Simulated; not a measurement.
# Calculated records

## From HSE06 to G0W0: CdIn2S4 (Cadmoindite)

The structure is cubic, space group Fd-3m (No. 227). The conventional cell has a = 10.797 Å, b = 10.797 Å, c = 10.797 Å, α = 90.00°, β = 90.00°, γ = 90.00°. Cd has 4 S at 2.54 Å nearest. Nearest to In lie 6 S at 2.59 Å. Nearest to S lie 1 Cd at 2.54 Å and 3 In at 2.59 Å. Farther neighbours and most contacts between anions are not listed.

| Quantity | Value |
| --- | --- |
| method | G0W0 on HSE06, plane waves, PAW (and 1 further level or step) |
| program | unnamed code |
| settings of one run | cutoff 420 eV, 2×2×2 k-mesh, default PAW, empty bands 1059, screening cutoff 130 eV, screening contour deformation, QP bands (v4, c4) |
| cost | 2 runs, 2 min in all on 1 × NVIDIA H100 80GB HBM3 (shared by 6 runs) with 3 threads of AMD EPYC 7R13 (Zen 3), shared host (the runs of this entry) |
| notes | In doubt: masses and optical values from hybrid runs of this build are listed as unsure (in some of the runs), which bears on the screening that GW takes from such a start. The cell and positions come from the Crystallography Open Database and are kept as given unless a step says otherwise. Limits: no spin-orbit coupling. The differences hold parts that these runs do not separate: finite bands, cutoffs and mesh, points of the zone that were not corrected, the start of G0W0, spin-orbit coupling missing from it, static nuclei, no electron-hole attraction, and what each experiment reads as the gap. How much each gives is not known from the steps shown. |
| HSE06 gap over mesh and listed points | 2.482 eV, from k = (0.300, 0.300, 0.600) to k = Γ |
| G0W0@HSE06 gap over all 3 irreducible mesh points | 2.824 eV, from k = (0.000, 0.000, -0.500) to k = Γ |
| GW settings | 2×2×2 mesh, 1059 empty bands, screening to 130 eV |
| known limits | finite bands, screening cutoff and k mesh; no spin-orbit coupling in G0W0; d shells not analysed |

Over all 3 irreducible mesh points the G0W0 gap is 2.824 eV, from k = (0.000, 0.000, -0.500) to k = Γ. The HSE06 gap of this run on the mesh is 2.547 eV. The two states that bound the G0W0 gap lie that far apart at the start, so the correction of the gap is 2.824 − 2.547 = +0.277 eV. The valence state moves by 6.138 − 6.366 = −0.228 eV and the conduction state by 8.962 − 8.912 = +0.050 eV, on the run's own scale; how far single levels stand from their limit in bands is not shown.

[Runs of the session that timed out or met a known fault of the program may be left out.]

[Cells called generated may have been cut or substituted from an entry of the Crystallography Open Database or the Materials Project.]

[Hosts, paths, dates, database ids (printed as entryN), source tags and the programs' standing remarks are cut or masked in the printed files.]
